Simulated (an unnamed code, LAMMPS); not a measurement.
## Free surface of liquid mixture of 1,4-dioxane and H2O at 300 K (87 atoms): a reference run and its variants

The cell holds 87 atoms: 24 C, 13 O and 50 H. Cell: a = 9.859 Å, b = 9.859 Å, c = 21.075 Å, α = 90.0°, β = 90.0°, γ = 90.0°. 6 1,4-dioxane, 1 H2O placed at random, at 1.03 g/cm³, as a film with 12 Å of vacuum; overlaps pushed apart, then 10 ps at 340 K with MMFF94 bonds, angles, torsions, charges and radii (Halgren, J. Comput. Chem. 17, 490 (1996)) in harmonic and 12-6 forms; SPC/E water (Berendsen, Grigera and Straatsma, J. Phys. Chem. 91, 6269 (1987)). Snapshot after 20 ps at 300 K and fixed volume. Vacuum lies along c.

Geometry: as built.

Reference run: Kohn-Sham DFT, PBE+D3(BJ), PAW (set soft_2), plane waves (unnamed code), cutoff 420 eV, Γ point, fixed occupations.

* r.m.s. force component: 0.8926 eV/Å
* gap (highest filled to lowest empty level): 4.19 eV
* SCF cycles: 8
* time: 5 min on 4 threads of Arm Neoverse V2, shared host

Q: Estimate how much each variant changes the results, and its time and memory.
- k-mesh 2×2×1
- functional r2SCAN+D3(BJ) (500 eV)
- functional HSE06+D3(BJ)
- scf.convergence.dr2_threshold = 1e-05

Each row is set against the plane-wave reference (Kohn-Sham DFT, PBE+D3(BJ), PAW (set soft_2), plane waves; r.m.s. force component 0.893 eV/Å). Energies are set beside the reference only for runs with its functional, potentials and electron count. Times are for 4 threads of Arm Neoverse V2, shared host. The reference's time includes Bader charges and grids, which some other runs skip.

```tsv
run	Δ force, r.m.s. (meV/Å)	share of r.m.s. force (%)	Δ energy (meV/atom)	Δ gap (eV)	cycles	time	host memory (GiB)
reference	-	-	-	-	8	5 min	1.7
k-mesh 2×2×1	3.94	0.442	-0.198	0.0031	8	46 s	6.8
functional r2SCAN+D3(BJ) (500 eV)	139	15.5	-	0.731	9	39 s	4.4
functional HSE06+D3(BJ)	221	24.8	-	1.38	17	2 min	3.3
scf.convergence.dr2_threshold = 1e-05	0.089	0.01	0	-1.0e-4	7	13 s	1.6
```

Among the changes of functional, dispersion, potentials or spin set against this reference, functional HSE06+D3(BJ) moves the forces most, by 221 meV/Å r.m.s. (25 %). Among numerical settings the force difference runs from 0.089 meV/Å (scf.convergence.dr2_threshold = 1e-05) to 3.9 meV/Å (k-mesh 2×2×1). The gap changes by +1.38 eV with HSE06 (besides, the parameters of the dispersion term change with the functional). The slab bears a dipole and has periodic images along its normal, so a spurious field crosses the vacuum.

[Logs are printed without paths, hosts, clocks, repeated set-up lines and the standing remarks that a program may print on its own settings, such as how far it seeks lower states.]

[Hosts, paths, dates, database ids (printed as entryN), source tags and the programs' standing remarks are cut or masked in the printed files.]

[The MMFF94 radii named for the starting cell were scaled by 0.96; in molecules described by MMFF94, hydrogen bound to N, O or S took a small fixed 12-6 site in their place.]
